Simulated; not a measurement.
## GaN (F-43m): V_N, q = +1

Aim: the structure, spin and electronic states of V_N in GaN (F-43m) with charge +1. The model is a cell of 54 host atoms with 1 N taken out.

Main program and level: unnamed code; plane-wave PAW DFT, r2SCAN and HSE06; relaxation and single points of a defect supercell at fixed charge in a uniform background.

## (1) The structure

The cell holds 53 atoms: 27 Ga and 26 N. Cell: a = 9.542 Å, b = 9.542 Å, c = 9.542 Å, α = 60.0°, β = 60.0°, γ = 60.0°. It derives from GaN (space group F-43m). Nearest the centre at fractional (0.417, 0.417, 0.417): Ga28 at 1.95 Å, Ga32 at 1.95 Å, Ga44 at 1.95 Å, Ga27 at 1.95 Å, N26 at 3.18 Å, N22 at 3.18 Å, N10 at 3.18 Å, N31 at 3.18 Å. The cell carries charge +1.

As a file:

```xyz
53
Lattice="0.0000 6.7473 6.7473 6.7473 0.0000 6.7473 6.7473 6.7473 0.0000" Properties=species:S:1:pos:R:3 pbc="T T T"
Ga    0.0000    0.0000    0.0000
N     1.1245    1.1245    1.1245
Ga    2.2491    2.2491    0.0000
N     3.3736    3.3736    1.1245
Ga    4.4982    4.4982    0.0000
N     5.6227    5.6227    1.1245
Ga    2.2491    0.0000    2.2491
N     3.3736    1.1245    3.3736
Ga    4.4981    2.2491    2.2491
N     5.6228    3.3736    3.3736
Ga    6.7473    4.4982    2.2491
N     7.8719    5.6227    3.3736
Ga    4.4982    0.0000    4.4982
N     5.6227    1.1245    5.6227
Ga    6.7473    2.2491    4.4982
N     7.8719    3.3736    5.6227
Ga    8.9964    4.4982    4.4982
N    10.1209    5.6227    5.6227
Ga    0.0000    2.2491    2.2491
N     1.1245    3.3736    3.3736
Ga    2.2491    4.4981    2.2491
N     3.3736    5.6228    3.3736
Ga    4.4982    6.7473    2.2491
N     5.6227    7.8719    3.3736
Ga    2.2491    2.2491    4.4981
N     3.3736    3.3736    5.6228
Ga    4.4981    4.4981    4.4981
Ga    6.7473    6.7473    4.4981
N     7.8719    7.8719    5.6228
Ga    4.4982    2.2491    6.7473
N     5.6227    3.3736    7.8719
Ga    6.7473    4.4981    6.7473
N     7.8719    5.6228    7.8719
Ga    8.9964    6.7473    6.7473
N    10.1209    7.8719    7.8719
Ga    0.0000    4.4982    4.4982
N     1.1245    5.6227    5.6227
Ga    2.2491    6.7473    4.4982
N     3.3736    7.8719    5.6227
Ga    4.4982    8.9964    4.4982
N     5.6227   10.1209    5.6227
Ga    2.2491    4.4982    6.7473
N     3.3736    5.6227    7.8719
Ga    4.4981    6.7473    6.7473
N     5.6228    7.8719    7.8719
Ga    6.7473    8.9964    6.7473
N     7.8719   10.1209    7.8719
Ga    4.4982    4.4982    8.9964
N     5.6227    5.6227   10.1209
Ga    6.7473    6.7473    8.9964
N     7.8719    7.8719   10.1209
Ga    8.9964    8.9964    8.9964
N    10.1209   10.1209   10.1209
```

Known beforehand: the electronic dielectric constant, 6.00, and the static one, 10.56, computed on the host (DFPT, PBEsol).

The cell's shortest repeat is 9.5 Å.

## (2) Geometry, r2SCAN

Random displacements of about 0.05 Å break the site symmetry at the start, so that the relaxation can reach a distorted minimum if there is one. Forces are taken on a 2×2×2 shifted mesh. The cell holds 1 electron fewer than the neutral one, with a uniform background that keeps it neutral on the whole.

The input, qp1.relax/input.yaml:

```yaml
crystal:
  lattice:
    - [0.0, 2.24909695, 2.24909695]
    - [2.24909695, 0.0, 2.24909695]
    - [2.24909695, 2.24909695, 0.0]
  atoms:
    - { symbol: Ga, position: [0.0, 0.0, 0.0] }
    - { symbol: "N", position: [0.25, 0.25, 0.25] }
  supercell: [3, 3, 3]
  defects: [{ vacancy: 27 }]
total_charge: 1
basis:
  ecutwfc: 500
  xc_grid: 2
hamiltonian:
  xc: r2scan
  pseudopotentials: { kind: paw, paw: { folder: soft_1 } }
kpoints:
  mp_grid: { grid: [2, 2, 2], shift: [0.5, 0.5, 0.5] }
scf:
  occupations: { method: fixed }
  max_iter: 100
output:
  forces: true
  charged_corrections:
    epsilon: 6.0
    static_epsilon: 10.56
    defect_position: [0.416667, 0.416667, 0.416667]
relax:
  f_tol: 0.02
  max_steps: 60
  random_displacement: { amplitude: 0.05, seed: 999 }
checkpoint:
  write: "../qp1.relax.run"
  compress: false
  write_wavefunctions: true
  write_every: 100000
```

On the command line:

```
dft run input.yaml --threads 32 --pin off --max-ram 84787MiB --backend cuda --events-out ev --progress --plain --runs-dir out --max-vram 78GiB
```

Numbers of over 12 decimals in the logs are rounded to 6 here.

What it wrote:

```text
[... repeated set-up lines and file paths are left out, and long positions are rounded to six places ...]
Engine: dft, aarch64-unknown-linux-gnu
Pseudopotentials: kind: paw
Pseudopotential: Ga, paw, valence charge 13, recommended cutoff 500 eV (meta_gga), soft_1/Ga.paw
Pseudopotential: N, paw, valence charge 5, recommended cutoff 500 eV (meta_gga), soft_1/N.paw
Functional definition: r2SCAN
  parameter k0 = 0.174
  parameter k1 = 0.065
  parameter a1 = 4.9479
  exchange = r2scan_x(k0 = k0, k1 = k1, a1 = a1)
  correlation = r2scan_c
[...]
Crystal: 53 atoms, lattice volume = 614.353 Å³
Basis set: ecut = 500 eV, 15593 PW (Γ), exchange–correlation on 144×144×144 points (8 copies of the dense FFT grid, shifted against one another)
Bands: 293, of which v1, the nominal top of the filled ones, is band 240 counted from 1 (239 counted from 0)
Symmetry: 1 space group operations
k-points: 4 of 8 (time reversal used)
Non-local potential: Ga, projectors of the file, l = 0: 2, l = 1: 2, l = 2: 3, l = 3: 1
Non-local potential: N, projectors of the file, l = 0: 2, l = 1: 2, l = 2: 1
PAW form: soft (Blöchl's): semilocal exchange-correlation on the pseudo side does not see the compensation charge
PAW frozen core: Ga, regenerated for the run's functional (the file was generated under x = pbe(κ = 0.804, μ = 0.219515), c = pbe(β = 0.066725))
PAW frozen core: N, regenerated for the run's functional (the file was generated under x = pbe(κ = 0.804, μ = 0.219515), c = pbe(β = 0.066725))
PAW one-centre angular grid: Ga, 590 points (default); XC on 160 Gauss nodes
PAW one-centre angular grid: N, 302 points (default); XC on 160 Gauss nodes
Initial density: superposition of atomic densities (chi_scale 0.1, normalization cell, long waves kept (reshape's long-wave potential 0.24 eV rms))
Initial wavefunctions: pseudopotential atomic-orbital guess
[...]
Functional: x = r2scan, c = r2scan; τ floored in thin density (d = 2e-4 eV/Å³)
SCF iter   1: F=—  HF=-112397.886071 eV  |Δ(HF+E_count)|=         —  Δρ=1.19e-1  dr2=6.75e1  dr2_τ=7.32e0  Hψ=3050
preconditioner: auto → Resta (q_TF=auto, 2.618 Å⁻¹)  ε∞=4.4  [insulator: Δε(μ)=2.782 eV  Ē_g=17.871 eV  n_scr=168 (ndim 8)  ℏωp=32.8 eV  f_vac=0.000  ε∞_Penn≈4.4]
SCF iter   2: F=—  HF=-112383.076907 eV  |Δ(HF+E_count)|=    1.48e1  Δρ=5.24e-2  dr2=9.20e0  dr2_τ=9.89e-1  Hψ=2262
[...]
SCF iter   9: F=-112383.665785 eV  HF=-112383.665785 eV  |Δ(HF+E_count)|=   1.49e-6  Δρ=1.67e-5  dr2=1.57e-6  dr2_τ=8.29e-8  Hψ=3185
SCF 1 converged in 9 iterations: F = -112383.665785 eV  dr2 = 1.57e-6
  greatest PAW one-centre occupation: 0.994 electrons in one spin orbital (limit 2), on the Ga atom at site 31 (counted from 0), in its partial waves of l = 2
relax step   1: F+E_penalty+E_count = -112383.66578545 eV  Δ(F+E_penalty+E_count) = +0.000e0 eV  max|allowed force component| = 1.920e0 eV/Å  Δτ_max = 0.0000 Å  (9 SCF iters, dr2 threshold 1.00e-5 eV, accepted)
[... the SCF cycles and remarks between the steps are left out from here to the last step ...]
relax step   2: F+E_penalty+E_count = -112384.70496085 eV  Δ(F+E_penalty+E_count) = -1.039e0 eV  max|allowed force component| = 9.441e-1 eV/Å  Δτ_max = 0.0585 Å  (6 SCF iters, dr2 threshold 1.00e-4 eV, accepted)
relax step   3: F+E_penalty+E_count = -112385.03568472 eV  Δ(F+E_penalty+E_count) = -3.307e-1 eV  max|allowed force component| = 7.469e-2 eV/Å  Δτ_max = 0.0376 Å  (6 SCF iters, dr2 threshold 5.57e-5 eV, accepted)
[...]
SCF iter   1: F=—  HF=-112385.028192 eV  |Δ(HF+E_count)|=         —  Δρ=2.13e-3  dr2=1.54e-2  dr2_τ=8.95e-3  Hψ=2719
[...]
SCF iter   8: F=-112385.038215 eV  HF=-112385.038215 eV  |Δ(HF+E_count)|=   8.35e-9  Δρ=8.28e-7  dr2=3.61e-9  dr2_τ=3.18e-10  Hψ=3322
SCF 4 converged in 8 iterations: F = -112385.038215 eV  dr2 = 3.61e-9
[...]
relax step   4: F+E_penalty+E_count = -112385.03821494 eV  Δ(F+E_penalty+E_count) = -2.530e-3 eV  max|allowed force component| = 5.243e-3 eV/Å  Δτ_max = 0.0223 Å  (8 SCF iters, accepted)
[...]
NSCF: frozen V_eff on 4 k-points
the band table was solved once a step of the walk had ended and its energy, with any forces and stress, was formed, with the checks that follow a solve (5198 applications of the Hamiltonian). They found nothing against the state; [...]
[...]
iter 1 solved again at ethr=1.00e-12 eV; its pass at ethr=3.10e-3 eV (dr2=4.47e-9 eV) is discarded
SCF iter   1: F=—  HF=-112385.038215 eV  |Δ(HF+E_count)|=         —  Δρ=8.29e-7  dr2=3.62e-9  dr2_τ=3.17e-10  Hψ=4212
[...]
SCF iter   2: F=-112385.038215 eV  HF=-112385.038215 eV  |Δ(HF+E_count)|=  5.82e-10  Δρ=4.15e-7  dr2=7.44e-10  dr2_τ=6.37e-11  Hψ=2200
SCF 5 converged in 2 iterations: F = -112385.038215 eV  dr2 = 7.44e-10
[...]
NSCF: frozen V_eff on 4 k-points
the band table was solved once a step of the walk had ended and its energy, with any forces and stress, was formed, with the checks that follow a solve (3838 applications of the Hamiltonian). They found nothing against the state; [...]
SCF converged after 2 iterations
Free energy (F): -112385.038215 eV
Harris-Foulkes:  -112385.038215 eV  (|F-HF|=2.62e-10)
Internal energy: -112385.038215 eV  (E = F + TS)
E sigma→0 (E₀):  -112385.038215 eV
Fermi energy:    9.300101 eV
--- Per-component energies (eV) ---
  E_band       = -492.384931
  E_kinetic    = 6343.622508
  E_local      = -38407.145724  (includes V_loc(G=0)·N_el)
  E_nonlocal   = -1472.103246
  E_hartree    = 24347.706054
  E_xc         = -3056.281782
  E_vxc        = -3679.243807  (∫ρ·V_xc dr)
  E_paw        = -57680.786561  (= ΣΔE_a)
  E_vpaw       = -12173.506417  (= ΣTr[D̂ρ^β])
  E_aug_tail   = 0.000473  (compensation charges beyond the density's cutoff)
  E_vtau       = 200.579318  (kinetic-family band-sum trace: ∫τ·v_τ [+ j·A + Jᵃ·Aᵃ] dr)
  E_ewald      = -42441.648488
  E_core_change = -18.401449  (= ΣΔE_core)
  E_smearing   = -0.000000  (= −TS)
  E_closure    = 0.000000  (closes the sum)
  E_deformation_potential = 17.908524  (in the stress; not in F)
  Σ components = -112385.038215   (vs F -112385.038215, Δ=0.00e0)
--- Forces (eV/Å), atoms counted from 1 ---
  atom   1  Ga     0.00003469     0.00053528    -0.00043277
  atom   2  N      0.00131026     0.00112830     0.00049996
  [... 4 atoms left out ...]
  [... 47 more lines of this table ...]
  max |Σ_I F_I| component: 7.72e-3 eV/Å
--- Charged-cell corrections in eV (Makov–Payne, q = +1.000 e, ε = 10.560) ---
  F (periodic)     = -112385.038215  (uncorrected; the corrections below are reported, never added to it)
  E_corr1          = +0.231646  (monopole, q²α_M/2εL)
  F Makov-Payne    = -112384.806569  (F + E_corr1; no measured alignment; for a localised charge, not one spread in a band: unchecked)
  no potential alignment in this run, which stands beside a crystal: run the host's input off dft write-host-input, and read the two finished runs by dft place-levels (neither reads a slab, a wire or a sheet, whose cell leaves a vacuum)
--- Band table (eV) ---
  k-point 0: bands = ["-7.3548", "-6.9042", "-6.7376", "-6.7376", "-6.6676", "-6.6393", "-6.6392", "-6.5809", "-6.5809", "-6.5763", [... rest cut ...]
  k-point 1: bands = ["-7.1743", "-7.0233", "-6.8777", "-6.8069", "-6.7565", "-6.6324", "-6.5792", "-6.5583", "-6.5122", "-6.5063", [... rest cut ...]
--- Relaxed structure (4 steps of the walk, 4 accepted, 0 SCFs on fresh bases) ---
  F+E_penalty+E_count = -112385.03821494 eV   max|allowed force component| = 5.243e-3 eV/Å
  atoms:
    - { symbol: Ga, position: [0.000372, -0.000790, -0.000769] }
    - { symbol: N, position: [0.083862, 0.082688, 0.082692] }
    [... 4 atoms left out ...]
  [... 47 more lines of this table ...]
```

Run time: 6.2 s. Hardware: 1 × NVIDIA GB200 with 32 threads of Arm Neoverse V2, shared host; peak memory 2.2 GiB.

The steps of the relaxation:

```tsv
step	energy less that of the first step (eV)	largest force component (eV/Å)
1	0.0000	1.9196
2	-1.0392	0.9441
3	-1.3699	0.0747
4	-1.3724	0.0052
```

The atoms that moved most (Å, from the sites as typed, ahead of the random displacement, the mean shift of all atoms taken out):

```tsv
atom	dx	dy	dz	length
Ga44	-0.017	0.017	0.017	0.030
Ga32	0.017	-0.017	0.017	0.029
Ga28	0.016	0.016	-0.016	0.028
Ga27	-0.016	-0.016	-0.016	0.027
N29	-0.008	-0.008	0.004	0.012
N12	-0.008	-0.004	0.008	0.012
N24	-0.004	-0.008	0.008	0.012
N10	0.004	0.008	0.008	0.012
```

The largest force component ends at 0.0052 eV/Å, within the tolerance of 0.02 eV/Å. The energy fell by 1.37 eV, counted from the randomly displaced start.

The atoms nearest to the centre after the run:

```tsv
atom	distance (Å)
Ga28	1.972
Ga32	1.972
Ga27	1.979
Ga44	1.982
N12	3.164
N16	3.164
N29	3.164
N33	3.165
N10	3.170
N31	3.170
N24	3.170
N45	3.170
N26	3.175
N22	3.175
N43	3.175
N39	3.176
```

(Part 1 of 2 ends here.)

[Logs are printed without paths, hosts, clocks, repeated set-up lines and the standing remarks that a program may print on its own settings, such as how far it seeks lower states.]

[Hosts, paths, dates, database ids (printed as entryN), source tags and the programs' standing remarks are cut or masked in the printed files.]

[A defect's name tells the site on which it was built; relaxed atoms can leave that site.]

[For some hosts the program warned that the k-mesh of the response run may be too coarse for force constants and the static dielectric constant; such warnings are not shown here.]
